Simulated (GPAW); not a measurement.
# Near-edge structure at the O K edge of Cu2O (Cuprite, Pn-3m), part 2 of 3

How does the O K edge of Cu2O (Cuprite, Pn-3m) move when the bonds are compressed or stretched?

GPAW 26.7.0; X-ray absorption from dipole matrix elements to empty bands, plane-wave PAW PBE+U.

So far. Step 2 (The field without a hole): The mesh shows a gap of 0.79 eV, so the hole is first treated in a charged cell, without the excited electron.

The database entry behind the starting cell differs from later determinations by our own check (0.1 to 0.3 % short, probably kX units), so it need not match the best structure at ambient conditions.

## Step 4: Spectrum with FCH, O atom 5

The holes are 6.0 Å apart. In GPAW the data set carries the hole's charge, so charge=0 means a charged cell and charge=-1 a neutral one. The excited electron is left out and a uniform background balances the charge. After the field has converged, empty bands are computed with the density fixed and the dipole matrix elements are summed.

The absorber has 4 Cu at 1.84 Å (tetrahedral, site symmetry -43m).

Contents of xas.py:

```python
import numpy as np
from ase import Atoms
from ase.parallel import parprint, paropen
from gpaw import GPAW, PW, FermiDirac, Mixer, MixerDif, setup_paths
from gpaw.test import gen
setup_paths.insert(0, '.')
gen('O', name='fch1s', xcname='PBE', corehole=(1, 0, 1), write_xml=True)
from gpaw.mpi import world
world.barrier()

atoms = Atoms('Cu8O4',
    cell=[[4.26, 0, 4.26],
     [0, 4.26, 4.26],
     [-4.26, 0, 4.26]],
    scaled_positions=[[0.625, 0.25, 0.875],
     [0.125, 0.25, 0.375],
     [0.125, 0.75, 0.375],
     [0.625, 0.75, 0.875],
     [0.125, 0.75, 0.875],
     [0.625, 0.75, 0.375],
     [0.125, 0.25, 0.875],
     [0.625, 0.25, 0.375],
     [0.25, 0.5, 0.75],
     [0.75, 0.5, 0.25],
     [0, 0, 0],
     [0.5, 0, 0.5]],
    magmoms=[1.0, 1.0, -1.0, -1.0, 1.0, 1.0, -1.0, -1.0, 0.0, 0.0, 0.0, 0.0],
    pbc=True)
atoms.calc = calc = GPAW(legacy_gpaw=True, mode=PW(500, force_complex_dtype=True), xc='PBE', setups={'Cu': ':d,5', 8: 'fch1s'},
    kpts={'size': (4, 4, 4), 'gamma': True}, occupations=FermiDirac(0.02),
    charge=0, mixer=MixerDif(0.05, 8, 50), maxiter=150,
    convergence={'density': 0.0001, 'eigenstates': 1e-6}, txt='scf.txt')
energy = atoms.get_potential_energy() + calc.get_reference_energy()
ef = calc.get_fermi_level()
out = dict(energy=energy, fermi=ef, forces=atoms.get_forces().tolist(), magmoms=atoms.get_magnetic_moments().tolist())
parprint(f'all-electron energy {energy:.4f} eV, Fermi level {ef:.4f} eV')
ev = np.array([[calc.get_eigenvalues(k, s) for k in range(len(calc.get_ibz_k_points()))] for s in range(calc.get_number_of_spins())])
out['homo'], out['lumo'], out['counts'] = ev[ev < ef].max(), ev[ev > ef].min(), sorted(set((ev < ef).sum((0, 2)).tolist()))
out['filled'] = (ev[:, 0] < ef).sum(1).tolist()

from ase.units import Ha
from gpaw.xas import dipole_matrix_elements
nb = int(calc.get_number_of_electrons() / 2) + 95
top, nb = nb, nb + 8 + nb // 12
nscf = calc.fixed_density(kpts={'size': (6, 6, 6), 'gamma': True}, nbands=nb,
    convergence={'bands': top, 'eigenstates': 5e-3}, maxiter=60, txt='nscf.txt')
cell = atoms.cell.array
ops = [cell.T @ U.T @ np.linalg.inv(cell.T) for U in nscf.wfs.kd.symmetry.op_scc]
filled = [56, 56]  # bands filled in the ground state, by spin
E = np.arange(-6, 34, 0.1)
fwhm = np.interp(E, [4, 25], [0.9, 3.5])
Y, X, zero, highest = 0, 0, 1e9, 1e9
for spin in range(nscf.get_number_of_spins()):
    wfs = nscf.wfs
    mine = wfs.bd.get_slice()  # this rank's bands
    A = dipole_matrix_elements(wfs.setups[8])
    eps = np.zeros((wfs.kd.nibzkpts, nb))
    d = np.zeros((3, A.shape[1], wfs.kd.nibzkpts, nb), complex)
    for kpt in wfs.kpt_u:
        if kpt.s == spin and 8 in kpt.P_ani:
            eps[kpt.k, mine] = kpt.eps_n * Ha
            d[:, :, kpt.k, mine] = (kpt.weight * wfs.nspins / 2) ** 0.5 * np.inner(A, kpt.P_ani[8])
    world.sum(eps)
    world.sum(d)
    T = np.einsum('amkn,bmkn->abkn', d, d.conj()).real
    T = sum(np.einsum('ai,ijkn,bj->abkn', R, T, R) for R in ops) / len(ops)
    empty = np.ones_like(eps, bool) & (np.arange(nb) >= filled[spin])
    zero, highest = min(zero, eps[empty].min()), min(highest, eps[:, top - 1].min())
    lines = [(eps, T, empty)] if spin == 0 else lines + [(eps, T, empty)]
for eps, T, empty in lines:
    f = np.einsum('aakn->akn', T).reshape(3, -1)
    x = eps.ravel() - zero
    w = np.interp(x, E, fwhm) / 2.35482
    g = np.exp(-0.5 * ((E[:, None] - x) / w) ** 2) / (w * (2 * np.pi) ** 0.5)
    Y = Y + (f * empty.ravel()) @ g.T
    X = X + (f * ~empty.ravel()) @ g.T
out.update(E=E.round(2).tolist(), xas=Y.tolist(), xes=X.tolist(), zero=zero, valid=highest - zero, nk=len(eps), nb=nb)
for i in range(0, len(E), 10):
    parprint(f'{E[i]:7.2f}', *(f'{v:10.3e}' for v in Y[:, i]))
import json
with paropen('out.json', 'w') as f:
    json.dump(out, f)
```

On the command line:

```bash
OMP_NUM_THREADS=1 mpirun -n 4 gpaw python xas.py
```

Numbers of over 12 decimals in the logs are rounded to 6 here.

The log of the run:

```text
Input parameters:
  convergence: {density: 0.0001,
                eigenstates: 1e-06}
  kpts: {gamma: True,
         size: (4, 4, 4)}
  maxiter: 150
  mixer: {backend: pulay,
          beta: 0.05,
          method: difference,
          nmaxold: 8,
          weight: 50}
  mode: {ecut: 500.0,
         force_complex_dtype: True,
         name: pw}
  occupations: {fixmagmom: False,
                name: fermi-dirac,
                width: 0.02}
  setups: {8: fch1s,
           Cu: :d,5}
  xc: PBE

Initialize ...

[... PAW data sets ...]

Reference energy: -367780.225001  # eV

Spin-polarized calculation.
Initial magnetic moment: 0.000000

[... convergence settings ...]
Symmetries present (total): 4
  [... symmetry matrices ...]

64 k-points: 4 x 4 x 4 Monkhorst-Pack grid + [1/8,1/8,1/8]
18 k-points in the irreducible part of the Brillouin zone
       k-points in crystal coordinates                weights
   0:     0.00000000    0.00000000    0.00000000          1/64
   1:     0.25000000   -0.25000000   -0.25000000          2/64
   2:     0.25000000   -0.25000000    0.25000000          2/64
   3:     0.25000000    0.00000000   -0.25000000          4/64
   4:     0.25000000    0.00000000    0.00000000          4/64
   5:     0.25000000    0.25000000   -0.25000000          2/64
   6:     0.25000000    0.25000000    0.00000000          4/64
   7:     0.25000000    0.25000000    0.25000000          2/64
   8:     0.50000000    0.00000000    0.00000000          2/64
   9:     0.50000000    0.00000000    0.25000000          8/64
          ...
  17:     0.50000000    0.50000000    0.50000000          1/64

Wave functions: Plane wave expansion
  Cutoff energy: 500.000 eV
  Number of coefficients (min, max): 3839, 3972
  Pulay-stress correction: 0.000000 eV/Ang^3 (de/decut=0.000000)
  Using FFTW library
  Wavefunction extrapolation:
    Improved wavefunction reuse through dual PAW basis

Occupation numbers: Fermi-Dirac:
  width: 0.0200  # eV

Eigensolver
   Davidson(niter=2)

Densities:
  Coarse grid: 32*32*32 grid
  Fine grid: 64*64*64 grid
  Total Charge: 1.000000

Density mixing:
  Method: difference
  Backend: pulay
  Linear mixing parameter: 0.05
  old densities: 8
  Width of damping distribution: 1.1
  Damping of long wavelength oscillations: 50

[... Hamiltonian set-up ...]
Number of atoms: 12
Number of atomic orbitals: 88
Number of bands in calculation: 72
Number of valence electrons: 112
Bands to converge: occupied

... initialized

Initializing position-dependent things.

Density initialized from atomic densities
Creating initial wave functions:
  72 bands from LCAO basis set

              Cu

         Cu        Cu
             Cu
           O         O
              Cu
        Cu        Cu

               O
             Cu

               O

Atomic positions and initial magnetic moments

Positions:
   0 Cu    -1.065000    1.065000    7.455000    ( 0.0000,  0.0000,  1.0000)
   1 Cu    -1.065000    1.065000    3.195000    ( 0.0000,  0.0000,  1.0000)
   2 Cu    -1.065000    3.195000    5.325000    ( 0.0000,  0.0000, -1.0000)
   3 Cu    -1.065000    3.195000    9.585000    ( 0.0000,  0.0000, -1.0000)
   4 Cu    -3.195000    3.195000    7.455000    ( 0.0000,  0.0000,  1.0000)
   5 Cu     1.065000    3.195000    7.455000    ( 0.0000,  0.0000,  1.0000)
   6 Cu    -3.195000    1.065000    5.325000    ( 0.0000,  0.0000, -1.0000)
   7 Cu     1.065000    1.065000    5.325000    ( 0.0000,  0.0000, -1.0000)
   8 O     -2.130000    2.130000    6.390000    ( 0.0000,  0.0000,  0.0000)
   9 O      2.130000    2.130000    6.390000    ( 0.0000,  0.0000,  0.0000)
  10 O      0.000000    0.000000    0.000000    ( 0.0000,  0.0000,  0.0000)
  11 O      0.000000    0.000000    4.260000    ( 0.0000,  0.0000,  0.0000)

Unit cell:
           periodic     x           y           z      points  spacing
[...]
iter:  12   -80.558843c  -4.36  -2.97    -0.0000
iter:  13   -80.556209c  -4.47  -3.05    -0.0000
iter:  14   -80.555949c  -5.29  -3.40    -0.0000
iter:  15   -80.556035c  -6.32c -3.57    -0.0000
iter:  16   -80.555963c  -5.30  -3.65    -0.0000
iter:  17   -80.555967c  -6.65c -4.38c   -0.0000

Converged after 17 iterations.

Dipole moment: (-23.540948, -0.000000, 0.000003) |e|*Ang

Total magnetic moment: (0.000000, 0.000000, -0.000000)
Local magnetic moments:
   0 Cu ( 0.000000,  0.000000, -0.003654)
   1 Cu ( 0.000000,  0.000000,  0.017985)
   2 Cu ( 0.000000,  0.000000, -0.003666)
   3 Cu ( 0.000000,  0.000000,  0.017768)
   4 Cu ( 0.000000,  0.000000, -0.003654)
   5 Cu ( 0.000000,  0.000000,  0.017985)
   6 Cu ( 0.000000,  0.000000, -0.003666)
   7 Cu ( 0.000000,  0.000000,  0.017768)
   8 O  ( 0.000000,  0.000000, -0.142096)
   9 O  ( 0.000000,  0.000000,  0.006473)
  10 O  ( 0.000000,  0.000000, -0.001895)
  11 O  ( 0.000000,  0.000000,  0.007214)

Energy contributions relative to reference atoms: (reference = -367780.225001)

Kinetic:       +132.262685
Potential:     -145.749594
External:        +0.000000
XC:             -66.872943
Entropy (-ST):   -0.000000
Local:           -0.196115
SIC:             +0.000000
--------------------------
Free energy:    -80.555967
Extrapolated:   -80.555967

Spin contamination: 0.612547 electrons
Showing only first 2 kpts
                      Up                     Down
 Kpt  Band  Eigenvalues  Occupancy  Eigenvalues  Occupancy
  0    54      4.59804    1.00000      4.60240    1.00000
  0    55      4.59825    1.00000      4.60263    1.00000
  0    56      5.33054    0.00000      5.28461    0.00000
  0    57      6.82043    0.00000      6.82433    0.00000

  1    54      4.13753    1.00000      4.13988    1.00000
  1    55      4.39280    1.00000      4.37794    1.00000
  1    56      6.32748    0.00000      6.26166    0.00000
  1    57      7.31486    0.00000      7.21466    0.00000

Fermi level: 4.95969

Gap: 0.682 eV
Transition (v -> c):
  (s=1, k=0, n=55, [0.00, 0.00, 0.00]) -> (s=1, k=0, n=56, [0.00, 0.00, 0.00])
No difference between direct/indirect transitions

Forces in eV/Ang:
  0 Cu    0.81163   -0.81163    0.81093
  1 Cu   -0.01155    0.01155   -0.01171
  2 Cu    0.81168    0.81168   -0.81095
  3 Cu   -0.01156   -0.01156    0.01170
  4 Cu   -0.81163    0.81163    0.81093
  5 Cu    0.01155   -0.01155   -0.01171
  6 Cu   -0.81168   -0.81168   -0.81095
  7 Cu    0.01156    0.01156    0.01170
  8 O    -0.00000    0.00000   -0.00010
  9 O    -0.00000    0.00000    0.00001
 10 O     0.00000    0.00000    0.00003
 11 O     0.00000    0.00000   -0.00005
Scalar-relativistic atomic PBE calculation for O (Oxygen, Z=8)
Core hole in 1s state (1s occupation: 1.0)
300 radial gridpoints.
|------------------------------------------------|
|------------------------------------------------|
[... the atom generator's iteration count ...]

Energy contributions:
-------------------------
Kinetic:      +54.482386
XC:            -6.221029
Potential:   -102.872811
-------------------------
Total:        -54.611454

state      eigenvalue         ekin         rmax
-----------------------------------------------
1s^1.0 :   -21.894578    30.998381        0.126
2s^2.0 :    -1.608483     4.112072        0.796
2p^4.0 :    -1.062351     3.814965        0.685
-----------------------------------------------
(units: Bohr and Hartree)

Generating PAW setup
Kinetic energy of the core from tauc = 31.023928
Cutoffs:
rc(s)=1.300
rc(p)=1.130
rc(d)=1.170
rc(vbar)=1.300
rc(comp)=1.260
rc(nct)=1.300

Kinetic energy of the core states: 30.998381
Charge: 1.0
Core electrons: 1.0
Valence electrons: 6.0
Pseudo-core charge: 0.000187
Shape function alpha=6.299
Pseudo-electron charge 5.288669
state    eigenvalue         norm
--------------------------------
2s(2) :    -1.608483     1.066038
*s    :    -0.608483
2p(4) :    -1.062351     0.789101
*p    :    -0.062351
*d    :     0.000000
--------------------------------

Diagonalizing with gridspacing h=0.050

state   all-electron     PAW
-------------------------------
2s:      -1.608483    -1.609927
2p:      -1.062351    -1.068630
*d:                   -0.061610
*f:                   -0.013338
-------------------------------
all-electron energy -367860.7810 eV, Fermi level 4.9597 eV
  -6.00  1.665e-64  1.665e-64  1.665e-64
  -5.00  1.630e-47  1.630e-47  1.630e-47
  -4.00  1.764e-33  1.764e-33  1.764e-33
  -3.00  2.134e-22  2.134e-22  2.134e-22
  -2.00  2.968e-14  2.968e-14  2.967e-14
  -1.00  5.539e-09  5.539e-09  5.538e-09
  -0.00  3.361e-06  3.361e-06  3.361e-06
[...]
31.00  1.337e-04  1.337e-04  1.337e-04
  32.00  1.234e-04  1.234e-04  1.234e-04
  33.00  1.107e-04  1.107e-04  1.107e-04
```

It took 5.3 min on 4 MPI ranks of Arm Neoverse V1, shared host; peak memory 0.84 GiB; 21 min of CPU time.

The O K spectrum, O atom 5, full core hole (charged cell) (energy from the lowest empty level; intensity scaled to a mean of 1 over the first 20 eV):

```csv
E (eV),intensity
-2.00,0.00
-1.25,0.00
-0.50,0.00
0.25,0.07
1.00,0.52
1.75,1.91
2.50,2.82
3.25,1.97
4.00,0.79
4.75,0.76
5.50,0.60
6.25,0.49
7.00,0.60
7.75,0.80
8.50,0.79
9.25,0.75
10.00,0.83
10.75,1.01
11.50,1.30
12.25,1.49
13.00,1.45
13.75,1.29
14.50,1.17
15.25,1.05
16.00,0.91
16.75,0.76
17.50,0.66
18.25,0.62
19.00,0.62
19.75,0.66
20.50,0.71
21.25,0.78
22.00,0.84
22.75,0.86
23.50,0.81
24.25,0.72
25.00,0.62
25.75,0.55
26.50,0.54
27.25,0.60
28.00,0.72
28.75,0.88
29.50,1.01
30.25,1.08
31.00,1.09
31.75,1.03
```

Main maxima below 24 eV (height): 2.5 eV (2.82), 8.0 eV (0.83), 12.5 eV (1.51) and 22.6 eV (0.86). A K edge sees empty p states on the absorber.

The hole costs E(hole) − E(ground) = 524.59 eV, and the lowest empty level of the hole cell on the spectrum's mesh lies at 5.28 eV, which puts the zero at 529.87 eV. The functional and the charged cell's background leave an error of a few eV in such absolute values.

## Step 5: Supercell without a hole, the energy reference

The cell changes for the next run, so it gets a reference energy of its own.

The cell differs from the one that the last finished run ended in (a 6.025 → 5.902 Å, b 6.025 → 5.902 Å, c 6.025 → 5.902 Å).

Contents of scf.py:

```python
import numpy as np
from ase import Atoms
from ase.parallel import parprint, paropen
from gpaw import GPAW, PW, FermiDirac, Mixer, MixerDif, setup_paths
from gpaw.test import gen
setup_paths.insert(0, '.')
gen('O', name='nch1s', xcname='PBE', corehole=(1, 0, 0), write_xml=True)
from gpaw.mpi import world
world.barrier()

atoms = Atoms('Cu8O4',
    cell=[[4.17303682, 0, 4.17303682],
     [0, 4.17303682, 4.17303682],
     [-4.17303682, 0, 4.17303682]],
    scaled_positions=[[0.625, 0.25, 0.875],
     [0.125, 0.25, 0.375],
     [0.125, 0.75, 0.375],
     [0.625, 0.75, 0.875],
     [0.125, 0.75, 0.875],
     [0.625, 0.75, 0.375],
     [0.125, 0.25, 0.875],
     [0.625, 0.25, 0.375],
     [0.25, 0.5, 0.75],
     [0.75, 0.5, 0.25],
     [0, 0, 0],
     [0.5, 0, 0.5]],
    magmoms=[1.0, 1.0, -1.0, -1.0, 1.0, 1.0, -1.0, -1.0, 0.0, 0.0, 0.0, 0.0],
    pbc=True)
atoms.calc = calc = GPAW(legacy_gpaw=True, mode=PW(500, force_complex_dtype=True), xc='PBE', setups={'Cu': ':d,5', 8: 'nch1s'},
    kpts={'size': (4, 4, 4), 'gamma': True}, occupations=FermiDirac(0.02),
    charge=0, mixer=MixerDif(0.05, 8, 50), maxiter=150,
    convergence={'density': 0.0001, 'eigenstates': 1e-6}, txt='scf.txt')
energy = atoms.get_potential_energy() + calc.get_reference_energy()
ef = calc.get_fermi_level()
out = dict(energy=energy, fermi=ef, forces=atoms.get_forces().tolist(), magmoms=atoms.get_magnetic_moments().tolist())
parprint(f'all-electron energy {energy:.4f} eV, Fermi level {ef:.4f} eV')
ev = np.array([[calc.get_eigenvalues(k, s) for k in range(len(calc.get_ibz_k_points()))] for s in range(calc.get_number_of_spins())])
out['homo'], out['lumo'], out['counts'] = ev[ev < ef].max(), ev[ev > ef].min(), sorted(set((ev < ef).sum((0, 2)).tolist()))
out['filled'] = (ev[:, 0] < ef).sum(1).tolist()
import json
with paropen('out.json', 'w') as f:
    json.dump(out, f)
```

On the command line:

```bash
OMP_NUM_THREADS=1 mpirun -n 4 gpaw python scf.py
```

The log of the run:

```text
Input parameters:
  convergence: {density: 0.0001,
                eigenstates: 1e-06}
  kpts: {gamma: True,
         size: (4, 4, 4)}
  maxiter: 150
  mixer: {backend: pulay,
          beta: 0.05,
          method: difference,
          nmaxold: 8,
          weight: 50}
  mode: {ecut: 500.0,
         force_complex_dtype: True,
         name: pw}
  occupations: {fixmagmom: False,
                name: fermi-dirac,
[...]
2s(2) :    -0.880545     1.081993
*s    :     0.119455
2p(4) :    -0.331818     0.878848
*p    :     0.668182
*d    :     0.000000
--------------------------------

Diagonalizing with gridspacing h=0.050

state   all-electron     PAW
-------------------------------
2s:      -0.880545    -0.881653
2p:      -0.331818    -0.335594
*d:                    0.049820
*f:                    0.077145
-------------------------------
all-electron energy -368384.7237 eV, Fermi level 5.9489 eV
[key lines of the parts left out:]
Converged after 13 iterations.
Dipole moment: (-23.191662, -0.000000, -0.000000) |e|*Ang
Free energy:    -49.699636
Fermi level: 5.94890
```

Run time: 72 s. Hardware: 4 MPI ranks; peak memory 0.49 GiB.

Reference energy: -368384.724 eV with the cores included.

## Step 6: Spectrum with FCH, O atom 5

Shorter bonds are expected to push antibonding states and scattering resonances up, and longer ones down; the cell is scaled to test that.

Changed against the first core-hole run: volume scale from 1 to 0.94.

xas.py, as its differences from that of step 4:

```diff
@@ -11,5 +11,5 @@
 atoms = Atoms('Cu8O4',
-    cell=[[4.26, 0, 4.26],
-     [0, 4.26, 4.26],
-     [-4.26, 0, 4.26]],
+    cell=[[4.17303682, 0, 4.17303682],
+     [0, 4.17303682, 4.17303682],
+     [-4.17303682, 0, 4.17303682]],
     scaled_positions=[[0.625, 0.25, 0.875],
@@ -42,3 +42,3 @@
 from gpaw.xas import dipole_matrix_elements
-nb = int(calc.get_number_of_electrons() / 2) + 95
+nb = int(calc.get_number_of_electrons() / 2) + 89
 top, nb = nb, nb + 8 + nb // 12
```

On the command line:

```bash
OMP_NUM_THREADS=1 mpirun -n 4 gpaw python xas.py
```

The log of the run:

```text
Input parameters:
  convergence: {density: 0.0001,
                eigenstates: 1e-06}
  kpts: {gamma: True,
         size: (4, 4, 4)}
  maxiter: 150
  mixer: {backend: pulay,
          beta: 0.05,
          method: difference,
          nmaxold: 8,
          weight: 50}
  mode: {ecut: 500.0,
         force_complex_dtype: True,
         name: pw}
  occupations: {fixmagmom: False,
                name: fermi-dirac,
[...]
2s:      -1.608483    -1.609927
2p:      -1.062351    -1.068630
*d:                   -0.061610
*f:                   -0.013338
-------------------------------
all-electron energy -367860.6190 eV, Fermi level 5.7665 eV
  -6.00  1.682e-64  1.682e-64  1.682e-64
  -5.00  1.635e-47  1.635e-47  1.635e-47
  -4.00  1.761e-33  1.761e-33  1.761e-33
  -3.00  2.132e-22  2.132e-22  2.131e-22
[...]
32.00  1.330e-04  1.330e-04  1.330e-04
  33.00  1.224e-04  1.224e-04  1.224e-04
[key lines of the parts left out:]
Converged after 17 iterations.
Dipole moment: (-23.637013, -0.000000, 0.000028) |e|*Ang
Free energy:    -80.394002
Fermi level: 5.76651
```

Run time: 5 min. Hardware: 4 MPI ranks; peak memory 0.85 GiB.

```csv
E (eV),first run,this run
-2.0,0.00,0.00
-1.0,0.00,0.00
0.0,0.03,0.03
1.0,0.52,0.62
2.0,2.35,2.65
3.0,2.44,2.20
4.0,0.79,0.73
5.0,0.72,0.73
6.0,0.50,0.48
7.0,0.60,0.53
8.0,0.83,0.80
9.0,0.75,0.75
10.0,0.83,0.77
11.0,1.10,0.99
12.0,1.45,1.37
13.0,1.45,1.52
14.0,1.25,1.31
15.0,1.10,1.15
16.0,0.91,0.99
17.0,0.72,0.78
18.0,0.63,0.62
19.0,0.62,0.58
20.0,0.67,0.63
21.0,0.76,0.71
22.0,0.84,0.81
23.0,0.85,0.86
24.0,0.75,0.82
25.0,0.62,0.70
26.0,0.53,0.58
27.0,0.57,0.52
28.0,0.72,0.58
29.0,0.93,0.74
30.0,1.07,0.93
31.0,1.09,1.06
32.0,1.00,1.07
```

The scaled spectrum changes by 8 % r.m.s. The highest intensity below 16 eV goes from 2.5 eV (2.82) to 2.3 eV (2.88).

The photon energy of the zero moves by +0.39 eV.

## Step 7: Supercell without a hole, the energy reference

The cell changes for the next run, so it gets a reference energy of its own.

The cell differs from the one that the last finished run ended in (a 5.902 → 5.964 Å, b 5.902 → 5.964 Å, c 5.902 → 5.964 Å).

scf.py, as its differences from that of step 5:

```diff
@@ -11,5 +11,5 @@
 atoms = Atoms('Cu8O4',
-    cell=[[4.17303682, 0, 4.17303682],
-     [0, 4.17303682, 4.17303682],
-     [-4.17303682, 0, 4.17303682]],
+    cell=[[4.21696675, 0, 4.21696675],
+     [0, 4.21696675, 4.21696675],
+     [-4.21696675, 0, 4.21696675]],
     scaled_positions=[[0.625, 0.25, 0.875],
```

On the command line:

```bash
OMP_NUM_THREADS=1 mpirun -n 4 gpaw python scf.py
```

The log of the run:

```text
Input parameters:
  convergence: {density: 0.0001,
                eigenstates: 1e-06}
  kpts: {gamma: True,
         size: (4, 4, 4)}
  maxiter: 150
  mixer: {backend: pulay,
          beta: 0.05,
          method: difference,
          nmaxold: 8,
          weight: 50}
  mode: {ecut: 500.0,
         force_complex_dtype: True,
         name: pw}
  occupations: {fixmagmom: False,
                name: fermi-dirac,
[...]
2s(2) :    -0.880545     1.081993
*s    :     0.119455
2p(4) :    -0.331818     0.878848
*p    :     0.668182
*d    :     0.000000
--------------------------------

Diagonalizing with gridspacing h=0.050

state   all-electron     PAW
-------------------------------
2s:      -0.880545    -0.881653
2p:      -0.331818    -0.335594
*d:                    0.049820
*f:                    0.077145
-------------------------------
all-electron energy -368385.1203 eV, Fermi level 5.5277 eV
[key lines of the parts left out:]
Converged after 13 iterations.
Dipole moment: (-23.138013, 0.000000, -0.000000) |e|*Ang
Free energy:    -50.096233
Fermi level: 5.52769
```

Wall time 72 s (4 MPI ranks); peak memory 0.48 GiB; 4.8 min of CPU time.

Reference energy: -368385.120 eV with the cores included.

(Continued in part 3 of 3.)

[Banner, clock and machine lines of the logs are left out without a mark of their own.]

[Logs are printed without paths, hosts, clocks, repeated set-up lines and the standing remarks that a program may print on its own settings, such as how far it seeks lower states.]

[Hosts, paths, dates, database ids (printed as entryN), source tags and the programs' standing remarks are cut or masked in the printed files.]

[Lists of maxima count a maximum above −3 eV only where it reaches 4 % of the highest in the window and stands out from its surroundings by 2 % of it (1.5 % where it reaches 55 %); shoulders and weaker maxima are passed over, and of the rest the first, up to two pre-edge ones and the few strongest are named.]
